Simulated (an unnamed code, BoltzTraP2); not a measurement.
# TiO2 (Anatase): gap and masses at several levels of theory

Aim: how much do the gap and the masses of TiO2 (Anatase) depend on the level of theory, and what does each level cost?

Program: the unnamed code. Level of theory: DFT PBEsol, scalar-relativistic, plane waves, PAW, in the first sound run; inputs show where later runs differ. Results are calculated unless marked as measured.

Experimental background.

“Part I: determination of a structure/property transformation mechanism responsible for changes in the point of zero change of anatase titania with decreasing particle size” (2024, pmc:11477903) reports for TiO2, anatase, by UV-VIS-NIR reflection spectroscopy (commercial powder, mean particle diameter 143 nm, hand pressed, 300 K): band gap (indirect optical gap from reflection cut-off wavelength, 143 nm …) 3.261 eV [Gap from reflection cut-off wavelength, not a Tauc fit; hand-pressed powder; same powder …].

### 1. The structure

Symmetry: I4_1/amd, No. 141, tetragonal system. The conventional cell has a = 3.784 Å, b = 3.784 Å, c = 9.515 Å, α = 90.00°, β = 90.00°, γ = 90.00°. Nearest to Ti lie 6 O at 1.93 to 1.98 Å. Nearest to O lie 3 Ti at 1.93 to 1.98 Å. Farther neighbours and most contacts between anions are not listed.

### 2. Run at the given cell

The cell keeps its given size, so that the results do not carry the functional's error in volume. The ions relax in it.

Contents of input.yaml:

```yaml
crystal:
  lattice:
    - [-1.8921, 1.8921, 4.7573]
    - [1.8921, -1.8921, 4.7573]
    - [1.8921, 1.8921, -4.7573]
  atoms:
    - { symbol: Ti, position: [0.0, 0.0, 0.0] }
    - { symbol: Ti, position: [0.75, 0.25, 0.5] }
    - { symbol: O, position: [0.2081, 0.2081, 0.0] }
    - { symbol: O, position: [0.9581, 0.4581, 0.5] }
    - { symbol: O, position: [0.5419, 0.0419, 0.5] }
    - { symbol: O, position: [0.7919, 0.7919, 0.0] }
kpoints:
  mp_grid: { grid: [10, 10, 10] }
hamiltonian:
  xc: pbesol
scf:
  occupations: { method: gaussian, width: 0.02 }
output:
  forces: true
  stress: true
  eigenvalues: true
  populations: true
relax:
  adjacent_minimum: "off"
  f_tol: 0.001
  max_steps: 60
```

Launch:

```sh
$ dft run input.yaml --threads 4 --pin off --max-ram 16384MiB --backend cpu --events-out ev --progress --plain --runs-dir out
```

Numbers of over 12 decimals in the logs are rounded to 6 here.

What it wrote:

```text
[...]
- { symbol: O, position: [0.208037, 0.208037, 0] }
    - { symbol: O, position: [0.958037, 0.458037, 0.500000] }
    - { symbol: O, position: [0.541963, 0.041963, 0.500000] }
    - { symbol: O, position: [0.791963, 0.791963, 0] }
--- Löwdin populations: 6 sites ---
  site symbol       q [e]
     0     Ti     10.6681
     1     Ti     10.6681
     2      O      6.6244
     3      O      6.6244
     4      O      6.6244
     5      O      6.6244
  spilling = 0.003460 (of n_electrons = 48.000000)
[key lines of the parts left out:]
SCF converged after 5 iterations
Free energy (F): -7199.731365 eV
Fermi energy:    8.243843 eV
P = ⅓ Tr σ = -1.0281 GPa (-10.281 kbar)
```

It took 8.1 s on 4 threads of Arm Neoverse V2, shared host; peak memory 0.49 GiB; 31 s of CPU time.

Hardly anything moved in the relaxation; the energy changed by under 0.2 meV an atom.

This step gave:

```
free energy                         : -7199.7314 eV
pressure                            : -1.028 GPa
energy per atom                     : -1199.9552 eV
volume per atom                     : 11.35 Å³
VBM k                               : 0, 0, 0.4
CBM k                               : 0, 0, 0
gap on the ground-state mesh        : 2.091 eV
direct gap on the ground-state mesh : 2.421 eV
```

### 3. Curvature at the band edges

Central differences along 13 directions give the curvature at each extremum. Two step lengths are used, which the caption names.

Contents of input.yaml:

```yaml
crystal:
  lattice:
    - [-1.8921, 1.8921, 4.7573]
    - [1.8921, -1.8921, 4.7573]
    - [1.8921, 1.8921, -4.7573]
  atoms:
    - { symbol: Ti, position: [0.0, 0.0, 0.0] }
    - { symbol: Ti, position: [0.75, 0.25, 0.5] }
    - { symbol: O, position: [0.2080370225, 0.2080370225, 0.0] }
    - { symbol: O, position: [0.9580370225, 0.4580370225, 0.5] }
    - { symbol: O, position: [0.5419629775, 0.0419629775, 0.5] }
    - { symbol: O, position: [0.7919629775, 0.7919629775, 0.0] }
kpoints:
  mp_grid: { grid: [10, 10, 10] }
hamiltonian:
  xc: pbesol
scf:
  occupations: { method: gaussian, width: 0.01 }
  n_extra_bands: 12
output:
  eigenvalues: true
  eigenstates:
    kpoints:
      - [0.0, 0.0, 0.0]
      - [-0.002409097, 0.002409097, 0.002409097]
      - [0.002409097, -0.002409097, 0.002409097]
      - [0.006057182, 0.006057182, -0.006057182]
      - [0.0, 0.0, 0.003406977]
      - [-0.003406977, 0.003406977, 0.0]
      - [0.002579586, 0.005986563, -0.002579586]
      - [-0.005986563, -0.002579586, 0.005986563]
      [... 151 more points cut here ...]
checkpoint:
  read: start.run
  write: ck
  compress: false
  write_wavefunctions: false
  write_every: 100000
```

What it wrote:

```text
Warning: checkpoint.read: basis.xc_grid differs: saved 2, current 1 (points along each axis for each point of the dense box; where the key is left out runs that use forces, runs that use the stress, dielectric runs by a finite field, finite-displacement phonons, runs of phonons.displacement_patterns under a GGA or a meta-GGA, phonons by method: dfpt, dielectric runs by the response, runs on support functions, runs on [...]
[...]
--- Band table (eV; the first three rows and the last of 102) ---
  k-point 0: bands = [... 20 lower, 6.4522, 6.4522, 6.7334, 6.7334, 9.2892, 10.0543, 11.2068, 11.2068, ... 8 higher]
  k-point 1: bands = [... 20 lower, 6.2367, 6.2429, 6.4709, 6.8621, 9.7277, 10.1162, 10.7919, 11.0387, ... 8 higher]
  k-point 2: bands = [... 20 lower, 5.6208, 6.0646, 6.6071, 6.9542, 10.1620, 10.3693, 10.5200, 10.8463, ... 8 higher]
  k-point 101: bands = [... 20 lower, 5.9432, 5.9432, 7.0905, 7.0905, 9.6578, 9.6578, 10.9889, 10.9889, ... 8 higher]
[key lines of the parts left out:]
SCF converged after 2 iterations
Free energy (F): -7199.731464 eV
Fermi energy:    8.243745 eV
```

Run time: 5.6 s. Hardware: 4 threads; peak memory 0.47 GiB; 22 s of CPU time.

Numbers from this step:

```
free energy                     : -7199.7315 eV
gap                             : 2.074 eV
least direct gap at the extrema : 2.556 eV
```

Principal masses from central differences at 0.008 and 0.03 1/Å; none where several bands meet, where no mass tensor could be fitted or where the gap at the point is too small for a parabola. Band extrema:

```
      band     point    k1    k2      k3  valleys in the zone  degeneracy  E - E_VBM (eV)  direct gap there (eV)  m1 (m_e)  m2 (m_e)  m3 (m_e)  DOS mass of one valley (m_e)  conductivity mass (m_e)  non-parabolicity (1/eV)
conduction         Γ     0     0       0                    1           1           2.074                  2.556     0.392     0.392      3.81                         0.836                    0.559                        -
   valence  Γ-X 0.88     0     0  0.4378                    4           1               0                  3.235     0.903      1.68       2.2                          1.49                     1.39                        -
   valence         M  -0.5  -0.5    -0.5                    1           2         -0.1247                  2.567         -         -         -                             -                        -                        -
```

The refined gap is 2.074 eV, 17 meV under the value on the ground-state mesh, which misses an extremum.

### 4. Ground state, PBE with spin–orbit coupling

This step: DFT PBE, spin-orbit coupling, plane waves, PAW (unnamed code).

input.yaml, the sections that differ from step 3:

```yaml
hamiltonian:
  xc: pbe
  pseudopotentials: { kind: paw_fr }
scf:
  occupations: { method: gaussian, width: 0.01 }
output:
  forces: true
  stress: true
  eigenvalues: true
  populations: true
  write_density: true
  write_potential: true
  elf: true
  volumetric_format: npy
magnetization:
  noncollinear: true
  spin_orbit: true
# crystal, kpoints: as in step 3
# checkpoint: removed
```

What it wrote:

```text
[...]
non-collinear run that drives no moment, with spin-orbit: no starting moment large enough to seed its density (crystal.atoms[].spin), no starting occupations that ask for one, no magnetisation constraint and no magnetic field, so the semilocal B_xc is pinned to zero
Crystal: 6 atoms, lattice volume = 68.125 Å³
[...]
k-point 101: bands = [... 44 lower, 7.2102, 7.2102, 7.2102, 7.2102, 9.8152, 9.8152, 9.8152, 9.8152, ... 8 higher]
--- Löwdin populations: 6 sites ---
  site symbol       q [e]
     0     Ti     10.6433
     1     Ti     10.6433
     2      O      6.6388
     3      O      6.6388
     4      O      6.6388
     5      O      6.6388
  spilling = 0.003300 (of n_electrons = 48.000000)
[key lines of the parts left out:]
SCF converged after 8 iterations
Magnetization: |M| = 0.0000 μB,  M = (+0.0000, +0.0000, +0.0000) μB
Free energy (F): -7277.617010 eV
Fermi energy:    8.388576 eV
P = ⅓ Tr σ = 5.2029 GPa (52.029 kbar)
```

It took 34 s on 4 threads; peak memory 1 GiB; 2.2 min of CPU time.

This step gave:

| Property | Result |
| --- | --- |
| free energy | -7277.6170 eV |
| pressure | 5.203 GPa |
| energy per atom | -1212.9362 eV |
| gap on the ground-state mesh | 2.138 eV |
| direct gap on the ground-state mesh | 2.464 eV |

At this level the gap is 2.14 eV on the k-mesh of the self-consistent run, which can miss the band edges.

### 5. Effective masses, PBE with spin–orbit coupling

input.yaml, the sections that differ from step 4:

```yaml
scf:
  occupations: { method: gaussian, width: 0.01 }
  n_extra_bands: 24
output:
  eigenvalues: true
  eigenstates:
    kpoints:
      - [0.0, 0.0, 0.0]
      - [-0.002409097, 0.002409097, 0.002409097]
      - [0.002409097, -0.002409097, 0.002409097]
      - [0.006057182, 0.006057182, -0.006057182]
      - [0.0, 0.0, 0.003406977]
      - [-0.003406977, 0.003406977, 0.0]
      - [0.002579586, 0.005986563, -0.002579586]
      - [-0.005986563, -0.002579586, 0.005986563]
      [... 151 more points cut here ...]
checkpoint:
  read: start.run
  write: ck
  compress: false
  write_wavefunctions: false
  write_every: 100000
# crystal, kpoints, hamiltonian, magnetization: as in step 4
```

What it wrote:

```text
[...]
Warning: checkpoint.read: basis.fft_grid_basis: the saved state records [[1, 0, 0], [0, 1, 0], [0, 0, 1]]; without it this run's FFT boxes would lie on [[1, 0, 1], [0, 1, 1], [0, 0, 1]]; this run lays them on the saved basis, on which the saved density and orbitals are stored
[...]
Crystal: 6 atoms, lattice volume = 68.125 Å³
Basis set: ecut = 420 eV, 1315 PW (Γ)
[...]
k-point 0: bands = [... 44 lower, 6.8550, 6.8550, 6.8657, 6.8657, 9.4578, 9.4578, 10.1986, 10.1986, ... 20 higher]
  k-point 1: bands = [... 44 lower, 6.5954, 6.5954, 6.9858, 6.9858, 9.8832, 9.8832, 10.2610, 10.2610, ... 20 higher]
  k-point 2: bands = [... 44 lower, 6.7317, 6.7317, 7.0777, 7.0777, 10.3067, 10.3067, 10.5032, 10.5032, ... 20 higher]
  k-point 101: bands = [... 44 lower, 7.2102, 7.2102, 7.2102, 7.2102, 9.8152, 9.8152, 9.8152, 9.8152, ... 20 higher]
[key lines of the parts left out:]
SCF converged after 2 iterations
Magnetization: |M| = 0.0000 μB,  M = (+0.0000, +0.0000, +0.0000) μB
Free energy (F): -7277.617143 eV
Fermi energy:    8.388583 eV
```

It took 87 s on 4 threads; peak memory 1.1 GiB; 5.7 min of CPU time.

Numbers from this step:

```yaml
free_energy: -7277.6171 eV
gap: 2.122 eV
valence_splittings: 0.1893 eV below the top, at the valence-band maximum
least_direct_gap_at_the_extrema: 2.592 eV
```

Principal masses from central differences at 0.008 and 0.03 1/Å; none where several bands meet, where no mass tensor could be fitted or where the gap at the point is too small for a parabola. Band extrema:

```
      band     point    k1    k2      k3  valleys in the zone  degeneracy  E - E_VBM (eV)  direct gap there (eV)  m1 (m_e)  m2 (m_e)  m3 (m_e)  DOS mass of one valley (m_e)  conductivity mass (m_e)  non-parabolicity (1/eV)
conduction         Γ     0     0       0                    1           2           2.122                  2.592     0.406     0.406      3.93                         0.866                     0.58                        -
   valence  Γ-X 0.88     0     0  0.4383                    4           2               0                  3.252     0.934      1.71      2.23                          1.53                     1.43                        -
   valence         M  -0.5  -0.5    -0.5                    1           4         -0.1261                  2.605         -         -         -                             -                        -                        -
```

The gap goes from 2.07 eV at the first level to 2.12 eV.

### 6. Self-consistent run, BLYP

This step: DFT BLYP, scalar-relativistic, plane waves, PAW (unnamed code).

input.yaml, the sections that differ from step 5:

```yaml
hamiltonian:
  xc: blyp
scf:
  occupations: { method: gaussian, width: 0.01 }
output:
  forces: true
  stress: true
  eigenvalues: true
  populations: true
# crystal, kpoints: as in step 5
# magnetization: removed
# checkpoint: removed
```

What it wrote:

```text
[...]
Crystal: 6 atoms, lattice volume = 68.125 Å³
Basis set: ecut = 420 eV, 1315 PW (Γ), FFT grids on a1+a3, a2+a3, a3, exchange–correlation on 54×54×80 points (8 copies of the dense FFT grid, shifted against one another)
Bands: 30, of which v1, the nominal top of the filled ones, is band 24 counted from 1 (23 counted from 0)
Symmetry: 16 space group operations
[...]
k-point 2: bands = [... 20 lower, 6.0510, 6.4946, 7.0031, 7.3505, 10.5552, 10.7552, 10.9081, 11.2342, ... 2 higher]
  k-point 101: bands = [... 20 lower, 6.3536, 6.3536, 7.4785, 7.4785, 10.0776, 10.0776, 11.3521, 11.3521, ... 2 higher]
--- Löwdin populations: 6 sites ---
  site symbol       q [e]
     0     Ti     10.6346
     1     Ti     10.6346
     2      O      6.6455
     3      O      6.6455
     4      O      6.6455
     5      O      6.6455
  spilling = 0.003099 (of n_electrons = 48.000000)
[key lines of the parts left out:]
SCF converged after 7 iterations
Free energy (F): -7298.368704 eV
Fermi energy:    8.663358 eV
P = ⅓ Tr σ = 10.1879 GPa (101.879 kbar)
```

Wall time 3.5 s (4 threads); peak memory 0.47 GiB; 13 s of CPU time.

This step gave:

```
free energy                  : -7298.3687 eV
pressure                     : 10.19 GPa
energy per atom              : -1216.3948 eV
gap on the ground-state mesh : 2.136 eV
```

At this level the gap is 2.14 eV on the k-mesh of the self-consistent run, which can miss the band edges.

### 7. Effective masses, BLYP

The geometry of step 3 again, with the functional changed.

input.yaml, the sections that differ from step 6:

```yaml
scf:
  occupations: { method: gaussian, width: 0.01 }
  n_extra_bands: 12
output:
  eigenvalues: true
  eigenstates:
    kpoints:
      - [0.0, 0.0, 0.0]
      - [-0.002409097, 0.002409097, 0.002409097]
      - [0.002409097, -0.002409097, 0.002409097]
      - [0.006057182, 0.006057182, -0.006057182]
      - [0.0, 0.0, 0.003406977]
      - [-0.003406977, 0.003406977, 0.0]
      - [0.002579586, 0.005986563, -0.002579586]
      - [-0.005986563, -0.002579586, 0.005986563]
      [... 151 more points cut here ...]
checkpoint:
  read: start.run
  write: ck
  compress: false
  write_wavefunctions: false
  write_every: 100000
# crystal, kpoints, hamiltonian: as in step 6
```

Total energies of two functionals don't compare.

What it wrote:

```text
[...]
Crystal: 6 atoms, lattice volume = 68.125 Å³
Basis set: ecut = 420 eV, 1315 PW (Γ), FFT grids on a1+a3, a2+a3, a3, exchange–correlation on 54×54×80 points (8 copies of the dense FFT grid, shifted against one another)
Bands: 36, of which v1, the nominal top of the filled ones, is band 24 counted from 1 (23 counted from 0)
Symmetry: 16 space group operations
[...]
k-points: 102 of 1000
[...]
--- Band table (eV; the first three rows and the last of 102) ---
  k-point 0: bands = [... 20 lower, 6.8483, 6.8483, 7.1380, 7.1380, 9.7316, 10.4476, 11.5784, 11.5784, ... 8 higher]
  k-point 1: bands = [... 20 lower, 6.6421, 6.6669, 6.8655, 7.2594, 10.1489, 10.5099, 11.1670, 11.4013, ... 8 higher]
  k-point 2: bands = [... 20 lower, 6.0510, 6.4946, 7.0030, 7.3505, 10.5553, 10.7553, 10.9081, 11.2343, ... 8 higher]
  k-point 101: bands = [... 20 lower, 6.3536, 6.3536, 7.4785, 7.4785, 10.0776, 10.0776, 11.3522, 11.3522, ... 8 higher]
[key lines of the parts left out:]
SCF converged after 2 iterations
Free energy (F): -7298.368704 eV
Fermi energy:    8.663364 eV
```

Wall time 5.7 s (4 threads); peak memory 0.47 GiB; 22 s of CPU time.

Numbers from this step:

```
gap                             : 2.119 eV
gap on the ground-state mesh    : 2.137 eV
least direct gap at the extrema : 2.594 eV
```

Principal masses from central differences at 0.008 and 0.03 1/Å; none where several bands meet, where no mass tensor could be fitted or where the gap at the point is too small for a parabola. Band extrema:

```csv
band,point,k1,k2,k3,valleys in the zone,degeneracy,E - E_VBM (eV),direct gap there (eV),m1 (m_e),m2 (m_e),m3 (m_e),DOS mass of one valley (m_e),conductivity mass (m_e),non-parabolicity (1/eV)
conduction,Γ,0,0,0,1,1,2.119,2.594,0.415,0.415,4.05,0.887,0.592,-
valence,Γ-X 0.88,0,0,0.4396,4,1,0,3.222,0.95,1.73,2.23,1.54,1.44,-
valence,M,-0.5,-0.5,-0.5,1,2,-0.1345,2.599,-,-,-,-,-,-
```

The gap goes from 2.07 eV at the first level to 2.12 eV.

### 8. Self-consistent run, r2SCAN

The same cell under r2SCAN, with the cutoff that its files recommend.

This step: DFT r2SCAN, scalar-relativistic, plane waves, PAW (unnamed code).

input.yaml, the sections that differ from step 7:

```yaml
hamiltonian:
  xc: r2scan
scf:
  occupations: { method: gaussian, width: 0.01 }
output:
  forces: true
  stress: true
  eigenvalues: true
  populations: true
# crystal, kpoints: as in step 7
# checkpoint: removed
```

What it wrote:

```text
[...]
Crystal: 6 atoms, lattice volume = 68.125 Å³
Basis set: ecut = 500 eV, 1693 PW (Γ), FFT grids on a1+a3, a2+a3, a3, exchange–correlation on 120×120×160 points (64 copies of the dense FFT grid, shifted against one another)
Bands: 30, of which v1, the nominal top of the filled ones, is band 24 counted from 1 (23 counted from 0)
Symmetry: 16 space group operations
[...]
k-point 2: bands = [... 20 lower, 5.3504, 5.8097, 6.3313, 6.6982, 10.3199, 10.5018, 10.6554, 11.0128, ... 2 higher]
  k-point 101: bands = [... 20 lower, 5.6685, 5.6685, 6.8325, 6.8325, 9.8302, 9.8302, 11.1458, 11.1458, ... 2 higher]
--- Löwdin populations: 6 sites ---
  site symbol       q [e]
     0     Ti     10.5527
     1     Ti     10.5527
     2      O      6.6825
     3      O      6.6825
     4      O      6.6825
     5      O      6.6825
  spilling = 0.003430 (of n_electrons = 48.000000)
[key lines of the parts left out:]
SCF converged after 8 iterations
Free energy (F): -7292.661798 eV
Fermi energy:    8.212984 eV
P = ⅓ Tr σ = 0.5536 GPa (5.536 kbar)
```

Run time: 9.9 s. Hardware: 4 threads; peak memory 0.65 GiB; 39 s of CPU time.

Numbers from this step:

| Property | Result |
| --- | --- |
| free energy | -7292.6618 eV |
| pressure | 0.5536 GPa |
| energy per atom | -1215.4436 eV |
| gap on the ground-state mesh | 2.520 eV |
| direct gap on the ground-state mesh | 2.859 eV |

Against step 6 (now r2SCAN and cutoff 500 eV), the gap on the ground-state mesh goes from 2.14 to 2.52 eV, the pressure goes from 10.2 GPa to 0.554 GPa and the direct gap on the ground-state mesh goes from 2.46 eV to 2.86 eV.

[end of part 1 of 2]

[Launcher and loader lines and one remark on files are left out of these logs.]

[Logs are printed without paths, hosts, clocks, repeated set-up lines and the standing remarks that a program may print on its own settings, such as how far it seeks lower states.]

[Hosts, paths, dates, database ids (printed as entryN), source tags and the programs' standing remarks are cut or masked in the printed files.]
